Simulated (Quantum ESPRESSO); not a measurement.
# Monolayer GaS, strain -4 %: surface electronic structure, part 4 of 4

How far below the vacuum do the levels of monolayer GaS, strain -4 % lie, and where along the normal do they sit?

Quantum ESPRESSO 7.5; DFT, PBEsol, plane waves, ultrasoft GBRV pseudopotentials, scalar-relativistic.

So far: The structure; Projected DOS and spectra; Relaxing the atoms; Self-consistent run; Planar potential and vacuum level.

### Step 6. Bands by layer

The bands are solved at chosen points on the fixed potential, and their plane-wave coefficients give each state's share by layer.

The input, bands.in:

```
&control
  calculation = 'bands'
  prefix = 'pes'
  outdir = './tmp'
  pseudo_dir = './pp'
  verbosity = 'high'
/
&system
  ibrav = 0
  nat = 4
  ntyp = 2
  ecutwfc = 40.0
  ecutrho = 200.0
  occupations = 'smearing'
  nbnd = 33
  smearing = 'fd'
  degauss = 0.00147
/
&electrons
  conv_thr = 2.4e-08
  mixing_beta = 0.3
  electron_maxstep = 120
  mixing_mode = 'local-TF'
  diago_full_acc = .true.
/
ATOMIC_SPECIES
S 32.0600 s_pbesol_v1.4.uspp.F.UPF
Ga 69.7230 ga_pbesol_v1.4.uspp.F.UPF
CELL_PARAMETERS angstrom
 3.441599760 0.000000000 0.000000000
 -1.720799880 2.980511430 0.000000000
 0.000000000 0.000000000 19.649999650
ATOMIC_POSITIONS crystal
S 0.666666670 0.333333330 0.619472110
Ga 0.333333330 0.666666670 0.561398200
Ga 0.333333330 0.666666670 0.438601800
S 0.666666670 0.333333330 0.380527880
K_POINTS crystal
48
 0.33333333 0.33333333 0.00000000 1
 0.31666667 0.31666667 0.00000000 1
 0.30000000 0.30000000 0.00000000 1
 0.28333333 0.28333333 0.00000000 1
 0.26666667 0.26666667 0.00000000 1
 0.25000000 0.25000000 0.00000000 1
 ! [... 40 more points ...]
 0.36666667 0.26666667 0.00000000 1
 0.35000000 0.30000000 0.00000000 1
```

Run with:

```sh
$ OMP_NUM_THREADS=1 mpirun -n 4 pw.x -nk 4 -in bands.in > bands.out
```

The log of the run:

```text
[banner, memory and clock lines left out]
Program PWSCF v.7.5 starts

          URL

     Atomic positions and unit cell read from directory:
     ./tmp/pes.save/

     Message from routine setup:
     using ibrav=0 with symmetry is DISCOURAGED, use correct ibrav instead

     G-vector sticks info

     bravais-lattice index     =            0
     lattice parameter (alat)  =       6.5037  a.u.
     unit-cell volume          =    1360.2236 (a.u.)^3
     number of atoms/cell      =            4
     number of atomic types    =            2
     number of electrons       =        50.00
     number of Kohn-Sham states=           33
     kinetic-energy cutoff     =      40.0000  Ry
     charge density cutoff     =     200.0000  Ry
     Exchange-correlation= SLA  PW   PSX  PSC
                           (   1   4  10   8   0   0   0)

     celldm(1)=   6.503681  celldm(2)=   0.000000  celldm(3)=   0.000000
     celldm(4)=   0.000000  celldm(5)=   0.000000  celldm(6)=   0.000000

     crystal axes: (cart. coord. in units of alat)
               a(1) = (   1.000000   0.000000   0.000000 )
               a(2) = (  -0.500000   0.866025   0.000000 )
               a(3) = (   0.000000   0.000000   5.709554 )

     reciprocal axes: (cart. coord. in units 2 pi/alat)
               b(1) = (  1.000000  0.577351 -0.000000 )
               b(2) = (  0.000000  1.154701  0.000000 )
               b(3) = (  0.000000 -0.000000  0.175145 )

     PseudoPot. # 1 for S  read from file:
     ./pp/s_pbesol_v1.4.uspp.F.UPF
     Pseudo is Ultrasoft + core correction, Zval =  6.0
     Generated by new atomic code, or converted to UPF format
     Using radial grid of  907 points,  6 beta functions with:
                l(1) =   0
                l(2) =   0
                l(3) =   1
                l(4) =   1
                l(5) =   2
                l(6) =   2
     Q(r) pseudized with  8 coefficients,  rinner =    1.300   1.300   1.300
                                                       1.300   1.300

     PseudoPot. # 2 for Ga read from file:
     ./pp/ga_pbesol_v1.4.uspp.F.UPF
     Pseudo is Ultrasoft + core correction, Zval = 19.0
     Generated by new atomic code, or converted to UPF format
     Using radial grid of  871 points,  6 beta functions with:
                l(1) =   0
                l(2) =   0
                l(3) =   1
                l(4) =   1
                l(5) =   2
                l(6) =   2
     Q(r) pseudized with  8 coefficients,  rinner =    1.250   1.250   1.250
                                                       1.250   1.250

     atomic species   valence    mass     pseudopotential
     S                 6.00    32.06000     S ( 1.00)
     Ga               19.00    69.72300     Ga( 1.00)

     12 Sym. Ops. (no inversion) found

                                    s                        frac. trans.

      isym =  1     identity

 cryst.   s( 1) = (     1          0          0      )
                  (     0          1          0      )
                  (     0          0          1      )

 cart.    s( 1) = (  1.0000000 -0.0000000  0.0000000 )
                  (  0.0000000  1.0000000  0.0000000 )
                  (  0.0000000  0.0000000  1.0000000 )

      isym =  2     180 deg rotation - cart. axis [0,1,0]

 cryst.   s( 2) = (    -1          0          0      )
                  (     1          1          0      )
                  (     0          0         -1      )

 cart.    s( 2) = ( -1.0000000  0.0000000  0.0000000 )
                  (  0.0000000  1.0000000  0.0000000 )
                  (  0.0000000  0.0000000 -1.0000000 )

      isym =  3     120 deg rotation - cryst. axis [0,0,1]

 cryst.   s( 3) = (     0          1          0      )
                  (    -1         -1          0      )
                  (     0          0          1      )

 cart.    s( 3) = ( -0.5000000 -0.8660258  0.0000000 )
[...]
isym =  4     120 deg rotation - cryst. axis [0,0,-1]

 cryst.   s( 4) = (    -1         -1          0      )
[...]
cart.    s( 4) = ( -0.5000000  0.8660258  0.0000000 )
[...]
isym =  5     180 deg rotation - cryst. axis [1,-1,0]

 cryst.   s( 5) = (     0         -1          0      )
[...]
cart.    s( 5) = (  0.5000000 -0.8660258  0.0000000 )
[...]
isym =  6     180 deg rotation - cryst. axis [2,1,0]

 cryst.   s( 6) = (     1          1          0      )
[...]
cart.    s( 6) = (  0.5000000  0.8660258  0.0000000 )
[...]
isym =  7     inv. 180 deg rotation - cart. axis [0,0,1]

 cryst.   s( 7) = (     1          0          0      )
[...]
cart.    s( 7) = (  1.0000000 -0.0000000  0.0000000 )
[...]
isym =  8     inv. 180 deg rotation - cart. axis [1,0,0]

 cryst.   s( 8) = (    -1          0          0      )
[...]
cart.    s( 8) = ( -1.0000000  0.0000000  0.0000000 )
[...]
isym =  9     inv.  60 deg rotation - cryst. axis [0,0,1]

 cryst.   s( 9) = (    -1         -1          0      )
[...]
cart.    s( 9) = ( -0.5000000  0.8660258  0.0000000 )
[...]
isym = 10     inv.  60 deg rotation - cryst. axis [0,0,-1]

[...]
Crystallographic axes

     site n.     atom                  positions (cryst. coord.)
         1        S      tau(   1) = (  0.6666667  0.3333333  0.6194721  )
         2        Ga     tau(   2) = (  0.3333333  0.6666667  0.5613982  )
         3        Ga     tau(   3) = (  0.3333333  0.6666667  0.4386018  )
         4        S      tau(   4) = (  0.6666667  0.3333333  0.3805279  )

     number of k points=    48  Fermi-Dirac smearing, width (Ry)=  0.0015
                       cart. coord. in units 2pi/alat
        k(    1) = (   0.3333333   0.5773505   0.0000000), wk =   0.0416667
        k(    2) = (   0.3166667   0.5484830   0.0000000), wk =   0.0416667
        k(    3) = (   0.3000000   0.5196155   0.0000000), wk =   0.0416667
        k(    4) = (   0.2833333   0.4907480   0.0000000), wk =   0.0416667
        k(    5) = (   0.2666667   0.4618804   0.0000000), wk =   0.0416667
        k(    6) = (   0.2500000   0.4330129   0.0000000), wk =   0.0416667
        k(    7) = (   0.2333333   0.4041454   0.0000000), wk =   0.0416667
        k(    8) = (   0.2166667   0.3752779   0.0000000), wk =   0.0416667
        k(    9) = (   0.2000000   0.3464103   0.0000000), wk =   0.0416667
        k(   10) = (   0.1833333   0.3175428   0.0000000), wk =   0.0416667
[...]
cryst. coord.
[...]
k(   44) = (   0.4166667   0.1666667   0.0000000), wk =   0.0416667
        k(   45) = (   0.4000000   0.2000000   0.0000000), wk =   0.0416667
        k(   46) = (   0.3833333   0.2333333   0.0000000), wk =   0.0416667
        k(   47) = (   0.3666667   0.2666667   0.0000000), wk =   0.0416667
        k(   48) = (   0.3500000   0.3000000   0.0000000), wk =   0.0416667

     Dense  grid:    65069 G-vectors     FFT dimensions: (  30,  30, 180)

     Smooth grid:    46451 G-vectors     FFT dimensions: (  27,  27, 150)

     Dynamical RAM for                 wfc:       2.93 MB

     Dynamical RAM for     wfc (w. buffer):       2.93 MB

     Dynamical RAM for           str. fact:       1.99 MB

     Dynamical RAM for           local pot:       0.00 MB

     Dynamical RAM for          nlocal pot:       6.38 MB

     Dynamical RAM for                qrad:       2.27 MB

     Dynamical RAM for          rho,v,vnew:       6.69 MB

     Dynamical RAM for           G-vectors:       4.08 MB

     Dynamical RAM for          h,s,v(r/c):       0.20 MB

     Dynamical RAM for          <psi|beta>:       0.04 MB

     Dynamical RAM for                 psi:       5.85 MB

     Dynamical RAM for                hpsi:       5.85 MB

     Dynamical RAM for                spsi:       5.85 MB

     Dynamical RAM for      wfcinit/wfcrot:       5.88 MB

     Dynamical RAM for           addusdens:      47.41 MB

     The potential is recalculated from file :
     ./tmp/pes.save/charge-density

     negative rho (up, down):  3.102E-04 0.000E+00
     Starting wfcs are   32 randomized atomic wfcs +    1 random wfcs

     Band Structure Calculation
     Davidson diagonalization with overlap

     Computing kpt #:     1  of    12 on this pool

     Computing kpt #:     2  of    12 on this pool

     Computing kpt #:     3  of    12 on this pool

     Computing kpt #:     4  of    12 on this pool

     Computing kpt #:     5  of    12 on this pool

     Computing kpt #:     6  of    12 on this pool

     Computing kpt #:     7  of    12 on this pool

     Computing kpt #:     8  of    12 on this pool

     Computing kpt #:     9  of    12 on this pool

     Computing kpt #:    10  of    12 on this pool

     Computing kpt #:    11  of    12 on this pool

     Computing kpt #:    12  of    12 on this pool

     ethr =  4.80E-11,  avg # of iterations = 57.0

     End of band structure calculation

          k = 0.3333 0.5774 0.0000 (  5766 PWs)   bands (ev):

   -94.3084 -94.3084 -94.3067 -94.3067 -94.2704 -94.2529 -15.3829 -15.3100
   -15.0803 -15.0396 -14.9255 -14.8870 -14.8777 -14.8093 -14.7840 -14.6158
   -12.2519 -12.1334  -7.6534  -6.8674  -5.3833  -4.9639  -3.3283  -2.6766
    -2.4654   1.4371   3.0642   3.8553   4.4740   6.8357   7.9849   8.0623
     8.2219

          k = 0.3167 0.5485 0.0000 (  5788 PWs)   bands (ev):

   -94.3085 -94.3085 -94.3067 -94.3067 -94.2705 -94.2529 -15.3829 -15.3097
   -15.0805 -15.0390 -14.9267 -14.8859 -14.8777 -14.8102 -14.7832 -14.6160
   -12.2664 -12.1462  -7.6534  -6.8679  -5.3440  -4.9233  -3.3716  -2.6857
    -2.4328   1.4667   3.0492   3.8497   4.5125   6.7748   7.8703   8.0044
     8.2672

          k = 0.3000 0.5196 0.0000 (  5806 PWs)   bands (ev):

   -94.3085 -94.3085 -94.3069 -94.3068 -94.2705 -94.2529 -15.3825 -15.3088
   -15.0811 -15.0374 -14.9294 -14.8835 -14.8779 -14.8122 -14.7813 -14.6168
[...]
7.9993

          k = 0.2833 0.4907 0.0000 (  5798 PWs)   bands (ev):

[...]
7.8178

          k = 0.2667 0.4619 0.0000 (  5799 PWs)   bands (ev):

[...]
7.7245

          k = 0.2500 0.4330 0.0000 (  5801 PWs)   bands (ev):

[...]
7.5862

          k = 0.2333 0.4041 0.0000 (  5803 PWs)   bands (ev):

[...]
7.3633

          k = 0.2167 0.3753 0.0000 (  5801 PWs)   bands (ev):

[...]
7.4090

          k = 0.2000 0.3464 0.0000 (  5827 PWs)   bands (ev):

[...]
7.2003

          k = 0.1833 0.3175 0.0000 (  5821 PWs)   bands (ev):

[...]
6.9752

[...]
k = 0.4167 0.4330 0.0000 (  5806 PWs)   bands (ev):

[...]
8.3962

          k = 0.4000 0.4619 0.0000 (  5798 PWs)   bands (ev):

[...]
8.5060

          k = 0.3833 0.4907 0.0000 (  5790 PWs)   bands (ev):

[...]
8.5981

          k = 0.3667 0.5196 0.0000 (  5802 PWs)   bands (ev):

[...]
-2.4007   1.5468   2.9800   3.8576   4.6229   6.4702   7.3059   7.7852
     8.5270

          k = 0.3500 0.5485 0.0000 (  5792 PWs)   bands (ev):

   -94.3086 -94.3084 -94.3068 -94.3067 -94.2705 -94.2529 -15.3830 -15.3098
   -15.0805 -15.0390 -14.9269 -14.8857 -14.8776 -14.8103 -14.7832 -14.6160
   -12.2643 -12.1444  -7.6583  -6.8737  -5.3419  -4.9197  -3.3626  -2.6845
    -2.4428   1.4662   3.0435   3.8534   4.5147   6.7484   7.7717   7.9723
     8.3112

     XML data file, pseudopotentials, collected wavefunctions

                                        0.00s GPU  (     824 calls)
```

The job ended after 1.7 min (4 MPI ranks of Intel Xeon at 2.50GHz (Skylake/Cascade Lake), shared host).

A(k,E), total over k along the path and E. Zero: valence-band maximum.

Ten even steps from '_' (0.0 eV⁻¹) to '@' (7.6 eV⁻¹), each cell a mean:
```
::..________::::..::::______::______::==::________----__..::
..::::::..........::....__..::..________::==------..__......
::::..::::::::----::____..____::--::..________..________..::
________......______....__..::____....::..__________....____
______::..______________..__________......::::..::::________
::::..________________________________..::::::::::::....::::
____________________________________________________________
____________________________________________________________
____________________________________________________________
____________________________________________________________
____________......::::..::....::......______________________
______......______--==@@%%@@++==::____::..__________________
__......______..--::--______--..::==--..__..::............__
--::::______::::__::__________--______--========----::------
::..__..::==--..--______________--..__..::::::--==--____..::
__......::::..::..______________..::....__________..--..____
____..++--::::______________________..______......::....____
::::::..______::........::........::..::....________..::::::
::..________..______________________..__________________::::
__________::__________________________::____________________
______....______________________________..__________________
......__....::::..______________..::..::__....__....::::::..
```
Columns: k along the path (Å⁻¹) from 0 to 2.88; rows upwards: E (eV) from -5.96 to 5.72.

A(k,E), top over k along the path and E. Zero: valence-band maximum.

Ten even steps from '0' (0.01 eV⁻¹) to '9' (3.56 eV⁻¹), each cell a mean:
```
100000110110001000132000022001
001111010111012100002332310000
111111122100100132100000000001
000001000011011001111000001100
000100000000100000101211110000
110000000000000000001111110011
000000000000000000000000000000
000000000000000000000000000000
000000000000000000000000000000
000000000000000000000000000000
000000111111211111100000000000
000011000349895420011000000000
001000013230003224310110011000
222000220200000300034434322222
110124313000000031011223430011
011122111000000012110000013100
001431100000000000100011111100
222100021111111112111000001222
210000100000000000100000000012
000002000000000000010000000000
000110000000000000001000000000
111011110000000001110110112221
```
Columns: k along the path (Å⁻¹) from 0 to 2.88; rows upwards: E (eV) from -5.96 to 5.72.

A(k,E), middle over k along the path and E. Zero: valence-band maximum.

Values in eV⁻¹, 12 rows by 16 columns, each cell a mean:
```
0.69 0.51 0.44 0.49 0.31 0.41 0.07 0.29 0.14 0.16 0.51 0.48 0.28 0.52 0.57 0.69
0.39 0.38 0.44 0.69 0.56 0.20 0.10 0.14 0.49 0.40 0.13 0.10 0.23 0.06 0.26 0.37
0.08 0.56 0.42 0.03 0.01 0.04 0.18 0.09 0.01 0.23 0.53 0.38 0.29 0.69 0.49 0.08
0.56 0.05 0.01 0.01 0.00 0.00 0.01 0.00 0.00 0.01 0.04 0.31 0.39 0.07 0.08 0.56
0.01 0.01 0.01 0.01 0.01 0.00 0.00 0.00 0.01 0.01 0.01 0.01 0.01 0.01 0.01 0.01
0.01 0.01 0.03 0.24 0.23 0.22 0.10 0.15 0.26 0.26 0.06 0.01 0.01 0.01 0.01 0.01
0.09 0.42 0.31 0.09 0.13 0.22 0.35 0.29 0.18 0.16 0.36 0.42 0.11 0.09 0.11 0.06
0.61 0.16 0.13 0.17 0.13 0.06 0.01 0.02 0.12 0.05 0.16 0.31 0.67 0.67 0.61 0.64
0.25 0.35 0.27 0.21 0.09 0.01 0.01 0.01 0.03 0.17 0.13 0.05 0.14 0.25 0.32 0.24
0.15 0.25 0.26 0.18 0.17 0.17 0.19 0.17 0.18 0.18 0.26 0.32 0.25 0.23 0.27 0.16
0.12 0.01 0.08 0.07 0.01 0.01 0.01 0.01 0.01 0.03 0.09 0.01 0.01 0.01 0.01 0.12
0.09 0.10 0.29 0.44 0.47 0.08 0.02 0.05 0.28 0.49 0.37 0.11 0.05 0.08 0.10 0.10
```
Columns: k along the path (Å⁻¹) from 0 to 2.88; rows upwards: E (eV) from -5.96 to 5.72.

Peaks of A(k,E) at the labelled points: for each region the eleven nearest the zero at most, each over 6 % of that point's highest, and the highest may be left out; weight and spread sum the levels within three half widths or 0.3 eV, so near peaks share levels. Peaks of the spectral function, the first 40 of 69 rows:

```tsv
point	weight on	E (eV)	A (1/eV)	weight near the peak	rms spread of levels (eV)
K	total	-5.65	6.193	1	0
K	total	-4.17	6.418	1	0
K	total	-3.75	6.402	1	0
K	total	-2.11	6.211	1	0
K	total	-1.47	6.733	2	0.106
K	total	-1.25	6.598	2	0.106
K	total	2.65	6.335	1	0
K	total	4.27	6.386	1	0
K	total	5.07	6.346	1	0
K	total	5.69	6.283	1	0
K	top	-5.65	2.845	0.46	0
K	top	-4.17	2.713	0.422	0
K	top	-3.75	2.954	0.462	0
K	top	-2.11	2.423	0.39	0
K	top	-1.47	2.943	0.658	0.098
K	top	-1.25	1.457	0.658	0.098
K	top	2.65	1.419	0.224	0
K	top	4.27	2.2	0.345	0
K	top	5.07	1.307	0.204	0
K	top	5.69	2.287	0.365	0
K	middle	-5.65	0.631	0.102	0
K	middle	-4.17	1.134	0.178	0
K	middle	-3.75	0.612	0.094	0
K	middle	-2.11	1.537	0.247	0
K	middle	-1.47	1.021	0.718	0.081
K	middle	-1.25	3.736	0.718	0.081
K	middle	2.65	3.634	0.574	0
K	middle	4.27	2.189	0.342	0
K	middle	5.07	3.782	0.599	0
K	middle	5.69	1.978	0.313	0
Γ	total	-3.47	6.37	1	0
Γ	total	-0.15	20.36	5	0.04
Γ	total	3.53	6.388	1	0
Γ	total	4.61	6.415	1	0
Γ	top	-3.47	2.647	0.416	0
Γ	top	-0.19	9.175	2.301	0.041
Γ	top	-0.15	9.22	2.301	0.041
Γ	top	3.53	2.658	0.416	0
Γ	top	4.61	2.916	0.455	0
Γ	middle	-3.47	1.255	0.197	0
```

States with weight above 0.08 nearest the zero at K of the zone, within the window kept, -6.2 to 5.8 eV (levels that the program groups as degenerate share a row):

```tsv
E (eV)	weight, total	weight, top	weight, middle
-5.66	1.00	0.46	0.10
-4.18	1.00	0.42	0.18
-3.76	1.00	0.46	0.09
-2.12	1.00	0.39	0.25
-1.47	1.00	0.45	0.13
-1.26	1.00	0.21	0.59
2.64	1.00	0.22	0.57
4.27	1.00	0.34	0.34
5.06	1.00	0.20	0.60
5.68	1.00	0.36	0.31
```

States with weight above 0.08 nearest the zero at Γ of the zone, within the window kept, -6.2 to 5.8 eV (levels that the program groups as degenerate share a row):

```tsv
E (eV)	weight, total	weight, top	weight, middle
-3.47	1.00	0.42	0.20
-0.22	2.00	0.96	0.10
-0.17	1.00	0.37	0.27
-0.13	2.00	0.97	0.07
3.53	1.00	0.42	0.19
4.61	1.00	0.46	0.11
```

States with weight above 0.08 nearest the zero at M of the zone, within the window kept, -6.2 to 5.8 eV (levels that the program groups as degenerate share a row):

```tsv
E (eV)	weight, total	weight, top	weight, middle
-6.03	1.00	0.46	0.10
-3.07	1.00	0.31	0.41
-1.80	1.00	0.44	0.15
-1.73	1.00	0.46	0.10
-1.50	1.00	0.47	0.06
-1.20	1.00	0.27	0.48
2.76	1.00	0.30	0.42
3.20	1.00	0.40	0.23
4.69	1.00	0.39	0.25
4.97	1.00	0.39	0.24
```

### Step 7. Summary of results

| Item | Value |
| --- | --- |
| ionisation potential | 6.46 eV |
| electron affinity (Kohn–Sham) | 3.82 eV |

The valence top of monolayer GaS, strain -4 % lies 6.46 eV below the vacuum and the lowest empty level 3.82 eV. The gap on the path is indirect, from a point between K and Γ to K. The scalar-relativistic gap is 1.17 eV wider than in the crystal as given, the usual direction, since the bands that disperse along the stacking narrow in few sheets; relaxation of the sheet may add to it. The strain counts from the parent's lattice, not from this functional's own. The affinity uses the Kohn–Sham gap, which is too small, so the true affinity is lower and the true ionisation potential usually higher.

[Logs are printed without paths, hosts, clocks, repeated set-up lines and the standing remarks that a program may print on its own settings, such as how far it seeks lower states.]

[Hosts, paths, dates, database ids (printed as entryN), source tags and the programs' standing remarks are cut or masked in the printed files.]

[Maps of the electrostatic potential energy from the unnamed code leave out the sawtooth potential of an applied field or a dipole correction, so their vacuum need not be flat; work functions include it.]
